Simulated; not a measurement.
## Collinear magnetic orders of NdSbTe

Does NdSbTe prefer parallel or opposed moments?

Method: PBE with U = 6 eV on Nd f; plane-wave spin-polarised DFT, collinear, default PAW files, self-consistent single point.

**Measured values to reproduce.**

For NdSbTe, ZrSiS/PbFCl type (polycrystalline, 1.8 K), “On the magnetic structures of 1:1:1 stoichiometric topological phases LnSbTe (Ln = Pr, Nd, Dy and Er)” (2023, arxiv:2307.00838) gives, by neutron powder diffraction, Rietveld refinement: moment (ordered moment per Nd, in ac plane) 1.7 ± 0.1 μB [depends on constant-moment model fitted to weak powder reflections; measured not far …].

In doubt: a part-filled 4f shell, where there is one, can sit in one of many states, so energies may not be the lowest and differences between runs may mislead.

### Step 1. Starting point

The structure is tetragonal, space group P4/nmm (No. 129). Conventional cell: a = 4.343 Å, b = 4.343 Å, c = 9.599 Å, α = 90.00°, β = 90.00°, γ = 90.00°. Nearest to Nd lie 5 Te at 3.22 to 3.36 Å and 4 Sb at 3.42 Å. Nearest to Sb lie 4 Sb at 3.07 Å and 4 Nd at 3.42 Å. Nearest to Te lie 5 Nd at 3.22 to 3.36 Å. Farther neighbours and most contacts between anions are not listed.

### Step 2. Order 1, typed as ferro ++

The first start has every moment pointing the same way.

File input.yaml:

```yaml
crystal:
  lattice:
    - [4.34256079, 0.0, 0.0]
    - [0.0, 4.34256079, 0.0]
    - [0.0, 0.0, 9.59876622]
  atoms:
    - { symbol: Nd, position: [0.0, 0.5, 0.72527875], spin: 3.0 }
    - { symbol: Nd, position: [0.5, 0.0, 0.27472125], spin: 3.0 }
    - { symbol: Sb, position: [0.0, 0.0, 0.0] }
    - { symbol: Sb, position: [0.5, 0.5, 0.0] }
    - { symbol: Te, position: [0.0, 0.5, 0.37531027] }
    - { symbol: Te, position: [0.5, 0.0, 0.62468973] }
magnetization:
  spin_polarized: true
kpoints:
  mp_grid: { grid: [6, 6, 4] }
hamiltonian:
  xc: pbe
  hubbard: { sites: [{ species: Nd, l: f, u_eff: 6.0 }] }
scf:
  occupations: { method: fermi_dirac, width: 0.05 }
checkpoint:
  write: ground.run
  compress: false
  write_wavefunctions: false
  write_every: 100000
```

Launch:

```sh
dft run input.yaml --threads 4 --pin off --max-ram 8192MiB --backend cpu --events-out ev --progress --plain --runs-dir out
```

Numbers of over 12 decimals in the logs are rounded to 6 here.

Output:

```text
Nd: projections on atomic orbitals take those of the free atom [Kr 4d10] 4f4 5s2 5p6 5d0 6s2, of charge +0.00 (hamiltonian.pseudopotentials.projection_atoms); the dataset's partial waves leave at most 1.1e-3 of an orbital's norm unspanned inside its sphere
Sb: projections on atomic orbitals take those of the free atom [Kr] 4d10 5s2 5p3, of charge +0.00 (hamiltonian.pseudopotentials.projection_atoms); the dataset's partial waves leave at most 3.6e-6 of an orbital's norm unspanned inside its sphere
Te: projections on atomic orbitals take those of the free atom [Kr] 4d10 5s2 5p4, of charge +0.00 (hamiltonian.pseudopotentials.projection_atoms); the dataset's partial waves leave at most 7.8e-6 of an orbital's norm unspanned inside its sphere
band count auto-derived: 61 (N_el = 90.0; filled up to band 45; 58 by the electrons, moments and atoms)
Engine: dft, aarch64-unknown-linux-gnu
Pseudopotentials: kind: paw
Pseudopotential: Nd, paw, valence charge 14, recommended cutoff 420 eV (normal), Nd.paw
Pseudopotential: Sb, paw, valence charge 15, recommended cutoff 420 eV (normal), Sb.paw
Pseudopotential: Te, paw, valence charge 16, recommended cutoff 420 eV (normal), Te.paw
Functional definition: PBE
  parameter kappa = 0.804
  parameter beta = 0.066725
  exchange = pbe_x(kappa = kappa, mu = beta*pi^2/3)
  correlation = pbe_c(beta = beta)
Crystal: 6 atoms, lattice volume = 181.012 Å³
Basis set: ecut = 420 eV, 3529 PW (Γ)
Bands: 66, of which v1, the nominal top of the filled ones, is band 45 counted from 1 (44 counted from 0)
Symmetry: 16 space group operations
Space group: P4/nmm (ITA 129), of the structure as read, at distance tolerance 5.7e-5 Å
Magnetic group: BNS 129.411 (UNI 1071), of the structure as read, at distance tolerance 5.7e-5 Å
k-points: 30 of 144
Non-local potential: Nd, projectors of the file, l = 0: 3, l = 1: 2, l = 2: 2, l = 3: 3
Non-local potential: Sb, projectors of the file, l = 0: 2, l = 1: 2, l = 2: 2, l = 3: 2
Non-local potential: Te, projectors of the file, l = 0: 2, l = 1: 2, l = 2: 2, l = 3: 2
PAW form: soft (Blöchl's): semilocal exchange-correlation on the pseudo side does not see the compensation charge
PAW one-centre angular grid: Nd, 590 points (default); XC on 64 Gauss nodes
PAW one-centre angular grid: Sb, 590 points (default); XC on 64 Gauss nodes
PAW one-centre angular grid: Te, 590 points (default); XC on 64 Gauss nodes
Initial density: superposition of atomic densities (chi_scale 0.1, normalization cell, long waves kept (reshape's long-wave potential 0.12 eV rms))
Initial wavefunctions: pseudopotential atomic-orbital guess
Functional: x = pbe(κ = 0.804, μ = 0.219515), c = pbe(β = 0.066725)
SCF iter   1: F=—  HF=-41598.089691 eV  |F-HF|=—  |Δ(HF+E_count)|=         —  Δρ=3.72e-2 (↑3.59e-2 ↓3.72e-2)  dr2=1.66e1  dr2_m=1.32e0  M=5.983 μB ∫|m|=6.326 μB  β_m=0.30  ethr=3.10e-3  ⟨swp⟩=5.7  Hψ=15344  notcnv=0  defer=265
preconditioner: auto → Kerker (q_TF=auto, 2.428 Å⁻¹)  [metal: Δε(μ)=0.014 eV  Ē_g=6.973 eV  σ=0.050 eV  W_gap=0.07  n_scr=38 (ndim 8)  ℏωp=16.1 eV  f_vac=0.000  D(μ)=1.89/eV (n_scr^D=4)]
spin=Collinear: Kerker preconditioning applied to the charge; magnetization (m = ρ↑ − ρ↓) channel mixes plain (no charge-response kernel on spin).
SCF iter   2: F=—  HF=-41596.801451 eV  |F-HF|=—  |Δ(HF+E_count)|=    1.29e0  Δρ=2.62e-2 (↑2.41e-2 ↓2.62e-2)  dr2=6.79e0  dr2_m=6.92e-1  M=5.995 μB ∫|m|=6.309 μB  β_m=0.54  ethr=3.10e-3  ⟨swp⟩=1.6  Hψ=4717  notcnv=0
SCF iter   3: F=—  HF=-41596.349857 eV  |F-HF|=—  |Δ(HF+E_count)|=   4.52e-1  Δρ=6.05e-3 (↑5.72e-3 ↓6.05e-3)  dr2=1.04e0  dr2_m=2.42e-2  M=6.010 μB ∫|m|=6.316 μB  β_m=0.61  ethr=3.10e-3  ⟨swp⟩=3.5  Hψ=7269  notcnv=0  defer=1
SCF iter   4: F=—  HF=-41596.201331 eV  |F-HF|=—  |Δ(HF+E_count)|=   1.49e-1  Δρ=2.44e-3 (↑2.23e-3 ↓2.44e-3)  dr2=3.26e-1  dr2_m=2.72e-3  M=6.004 μB ∫|m|=6.315 μB  β_m=0.80  ethr=1.15e-3  ⟨swp⟩=3.1  Hψ=6134  notcnv=0  defer=2
SCF iter   5: F=—  HF=-41596.169025 eV  |F-HF|=—  |Δ(HF+E_count)|=   3.23e-2  Δρ=1.04e-3 (↑9.56e-4 ↓1.04e-3)  dr2=4.39e-2  dr2_m=2.09e-4  M=6.001 μB ∫|m|=6.319 μB  β_m=0.85  ethr=3.62e-4  ⟨swp⟩=3.5  Hψ=6084  notcnv=0
SCF iter   6: F=—  HF=-41596.181122 eV  |F-HF|=—  |Δ(HF+E_count)|=   1.21e-2  Δρ=6.48e-4 (↑6.48e-4 ↓4.37e-4)  dr2=5.28e-3  dr2_m=8.20e-5  M=6.004 μB ∫|m|=6.332 μB  β_m=0.93  ethr=4.88e-5  ⟨swp⟩=2.6  Hψ=6036  notcnv=0
SCF iter   7: F=—  HF=-41596.187017 eV  |F-HF|=—  |Δ(HF+E_count)|=   5.90e-3  Δρ=3.97e-4 (↑3.97e-4 ↓1.92e-4)  dr2=1.88e-3  dr2_m=2.44e-5  M=6.007 μB ∫|m|=6.352 μB  β_m=0.96  ethr=5.87e-6  ⟨swp⟩=2.1  Hψ=5591  notcnv=0
SCF iter   8: F=—  HF=-41596.186195 eV  |F-HF|=—  |Δ(HF+E_count)|=   8.21e-4  Δρ=1.89e-4 (↑1.89e-4 ↓1.24e-4)  dr2=3.94e-5  dr2_m=3.35e-5  M=6.006 μB ∫|m|=6.354 μB  β_m=0.98  ethr=2.09e-6  ⟨swp⟩=2.0  Hψ=7470  notcnv=0
SCF iter   9: F=—  HF=-41596.186395 eV  |F-HF|=—  |Δ(HF+E_count)|=   2.00e-4  Δρ=5.05e-5 (↑5.05e-5 ↓4.05e-5)  dr2=8.14e-5  dr2_m=1.25e-7  M=6.006 μB ∫|m|=6.354 μB  β_m=0.99  ethr=4.38e-8  ⟨swp⟩=2.0  Hψ=7031  notcnv=0
Symmetry: 8 space group operations
k-points: 30 of 144 (time reversal used)
Initial density: handed on by an earlier stage of this run
SCF iter   1: F=—  HF=-41596.205731 eV  |F-HF|=—  |Δ(HF+E_count)|=         —  Δρ=1.98e-2 (↑1.98e-2 ↓1.05e-4)  dr2=8.13e-2  dr2_m=1.62e-1  M=6.014 μB ∫|m|=6.361 μB  ethr=1.11e-6  ⟨swp⟩=9.1  Hψ=23969  notcnv=0  defer=273
iteration 1: the SCF starts in the orbital order of the open f shells that the search before it chose, by its bands or by converging an SCF in each of two, with that order's moments; no other order was found more than 0.2 meV higher (one found slightly lower counts as degenerate)
preconditioner: auto → Kerker (q_TF=auto, 2.428 Å⁻¹)  [metal: Δε(μ)=0.044 eV  Ē_g=7.545 eV  σ=0.050 eV  W_gap=0.22  n_scr=38 (ndim 8)  ℏωp=16.1 eV  f_vac=0.000  D(μ)=1.05/eV (n_scr^D=2)]
spin=Collinear: Kerker preconditioning applied to the charge; magnetization (m = ρ↑ − ρ↓) channel mixes plain (no charge-response kernel on spin).
SCF iter   2: F=—  HF=-41596.218751 eV  |F-HF|=—  |Δ(HF+E_count)|=   1.30e-2  Δρ=6.73e-4 (↑6.73e-4 ↓4.17e-4)  dr2=2.77e-3  dr2_m=2.68e-4  M=6.013 μB ∫|m|=6.345 μB  β_m=0.30  ethr=1.11e-6  ⟨swp⟩=4.4  Hψ=11365  notcnv=0
SCF iter   3: F=—  HF=-41596.218567 eV  |F-HF|=—  |Δ(HF+E_count)|=   1.84e-4  Δρ=4.68e-4 (↑4.68e-4 ↓3.11e-4)  dr2=1.72e-3  dr2_m=1.31e-4  M=6.013 μB ∫|m|=6.343 μB  β_m=0.62  ethr=1.11e-6  ⟨swp⟩=2.0  Hψ=4774  notcnv=0
SCF iter   4: F=—  HF=-41596.218334 eV  |F-HF|=—  |Δ(HF+E_count)|=   2.34e-4  Δρ=5.84e-5 (↑5.84e-5 ↓5.41e-5)  dr2=1.06e-4  dr2_m=1.05e-6  M=6.014 μB ∫|m|=6.339 μB  β_m=0.67  ethr=1.11e-6  ⟨swp⟩=2.5  Hψ=6384  notcnv=0
SCF iter   5: F=—  HF=-41596.218315 eV  |F-HF|=—  |Δ(HF+E_count)|=   1.83e-5  Δρ=3.00e-5 (↑3.00e-5 ↓2.86e-5)  dr2=2.38e-5  dr2_m=1.13e-7  M=6.014 μB ∫|m|=6.339 μB  β_m=0.84  ethr=1.18e-7  ⟨swp⟩=2.0  Hψ=4694  notcnv=0
SCF iter   6: F=—  HF=-41596.218313 eV  |F-HF|=—  |Δ(HF+E_count)|=   1.80e-6  Δρ=1.33e-5 (↑1.33e-5 ↓1.05e-5)  dr2=5.12e-6  dr2_m=1.19e-8  M=6.014 μB ∫|m|=6.339 μB  β_m=0.85  ethr=2.65e-8  ⟨swp⟩=2.0  Hψ=4416  notcnv=0
SCF iter   7: F=—  HF=-41596.218313 eV  |F-HF|=—  |Δ(HF+E_count)|=   5.77e-7  Δρ=4.51e-6 (↑4.51e-6 ↓4.38e-6)  dr2=1.16e-6  dr2_m=2.83e-9  M=6.014 μB ∫|m|=6.339 μB  β_m=0.93  ethr=5.69e-9  ⟨swp⟩=2.0  Hψ=4935  notcnv=0
SCF iter   8: F=—  HF=-41596.218313 eV  |F-HF|=—  |Δ(HF+E_count)|=   2.13e-8  Δρ=2.37e-6 (↑2.37e-6 ↓1.80e-6)  dr2=1.26e-7  dr2_m=8.25e-10  M=6.014 μB ∫|m|=6.339 μB  β_m=0.96  ethr=1.29e-9  ⟨swp⟩=2.0  Hψ=4489  notcnv=0
SCF iter   9: F=-41596.218313 eV  HF=-41596.218313 eV  |F-HF|=1.69e-9  |Δ(HF+E_count)|=   4.03e-9  Δρ=1.03e-6 (↑1.03e-6 ↓6.26e-7)  dr2=9.69e-9  dr2_m=3.17e-10  M=6.014 μB ∫|m|=6.339 μB  ethr=1.11e-10  ⟨swp⟩=4.4  Hψ=9758  notcnv=0
SCF 1 converged in 9 iterations: F = -41596.218313 eV  dr2 = 9.69e-9
  greatest PAW one-centre occupation: 0.998 electrons in one spin orbital (limit 2), on the Te atom at site 4 (counted from 0), in its partial waves of l = 2
SCF converged after 18 iterations (9 of them in the search for the orbital order of the open f shells)
Magnetization: 6.0139 μB (48.0070 up, 41.9930 down)
Absolute magnetization: 6.3395 μB (∫|ρ↑−ρ↓|, with the PAW one-centre terms)
Spin contamination: 0.0281 ħ² per cell (⟨S²⟩ above its minimum at these occupations)
Per-site moments (μB) at R_I (Å): [(3.025037, 1.327787), (3.025037, 1.327787), (-0.020531, 1.266645), (-0.020531, 1.266645), (-0.043751, 1.327787), (-0.043751, 1.327787)]
Free energy (F): -41596.218313 eV
Harris-Foulkes:  -41596.218313 eV  (|F-HF|=1.69e-9)
Internal energy: -41596.211551 eV  (E = F + TS)
E sigma→0 (E₀):  -41596.214932 eV
Entropy (-TS):   -0.006762 eV (-1.127 meV/atom)
Fermi energy:    11.114556 eV
--- Per-component energies (eV) ---
  E_band       = -826.596636
  E_kinetic    = 1503.849609
  E_local      = -6784.057234  (includes V_loc(G=0)·N_el)
  E_nonlocal   = 181.398880
  E_hartree    = 3489.698548
  E_xc         = -982.278292
  E_vxc        = -895.747107  (∫ρ·V_xc dr)
  E_hubbard    = 0.687813  (on-site DFT+U / exact-exchange correction)
  E_vhub       = -17.086571  (the Hubbard potential's part of the band-sum identity)
  E_paw        = -30073.134036  (= ΣΔE_a)
  E_vpaw       = -1794.349584  (= ΣTr[D̂ρ^β])
  E_aug_tail   = -0.000381  (compensation charges beyond the density's cutoff)
  E_ewald      = -8932.376458
  E_smearing   = -0.006762  (= −TS)
  E_closure    = -0.000000  (closes the sum)
  Σ components = -41596.218313   (vs F -41596.218313, Δ=0.00e0)
--- Band table (eV; the first three rows and the last of 60) ---
  k-point 0 ↑: bands = [... 41 lower, 8.1756, 9.4276, 9.4276, 10.2398, 10.7766, 10.7766, 11.0231, 11.3070, ... 17 higher]
  k-point 1 ↑: bands = [... 41 lower, 8.3125, 9.4038, 9.4038, 10.1753, 10.4869, 10.7877, 10.7877, 11.4607, ... 17 higher]
  k-point 2 ↑: bands = [... 41 lower, 8.8318, 9.3801, 9.3801, 9.8250, 10.1208, 10.7984, 10.7984, 11.6212, ... 17 higher]
  k-point 29 ↓: bands = [... 41 lower, 9.6199, 13.4730, 13.4730, 13.6719, 13.6719, 13.6932, 13.6932, 13.7358, ... 17 higher]
Occupation matrices written to <dir>
```

Elapsed: 45 s, on 4 threads of Arm Neoverse V2, shared host; peak memory 1 GiB; 2.8 min of CPU time.

The column dr2 measures how far the density is from self-consistency, as an energy; F and HF (Harris–Foulkes) agree once it is small.

Site moment by atom:

```
atom  site moment (μB)
 Nd1              3.03
 Nd2              3.03
 Sb3             -0.02
 Sb4             -0.02
 Te5             -0.04
 Te6             -0.04
```

The run ends ferromagnetic, with moments up to 3.03 μB.

(Part 1 of 4 ends here.)

[Logs and program files are shortened in this print: banners, set-up blocks, solver, clock and traceback lines can be left out without a mark of their own.]

[Logs are printed without paths, hosts, clocks, repeated set-up lines and the standing remarks that a program may print on its own settings, such as how far it seeks lower states.]

[Hosts, paths, dates, database ids (printed as entryN), source tags and the programs' standing remarks are cut or masked in the printed files.]

[Where a cell is said to come from a database of computed structures, the database is the Materials Project.]
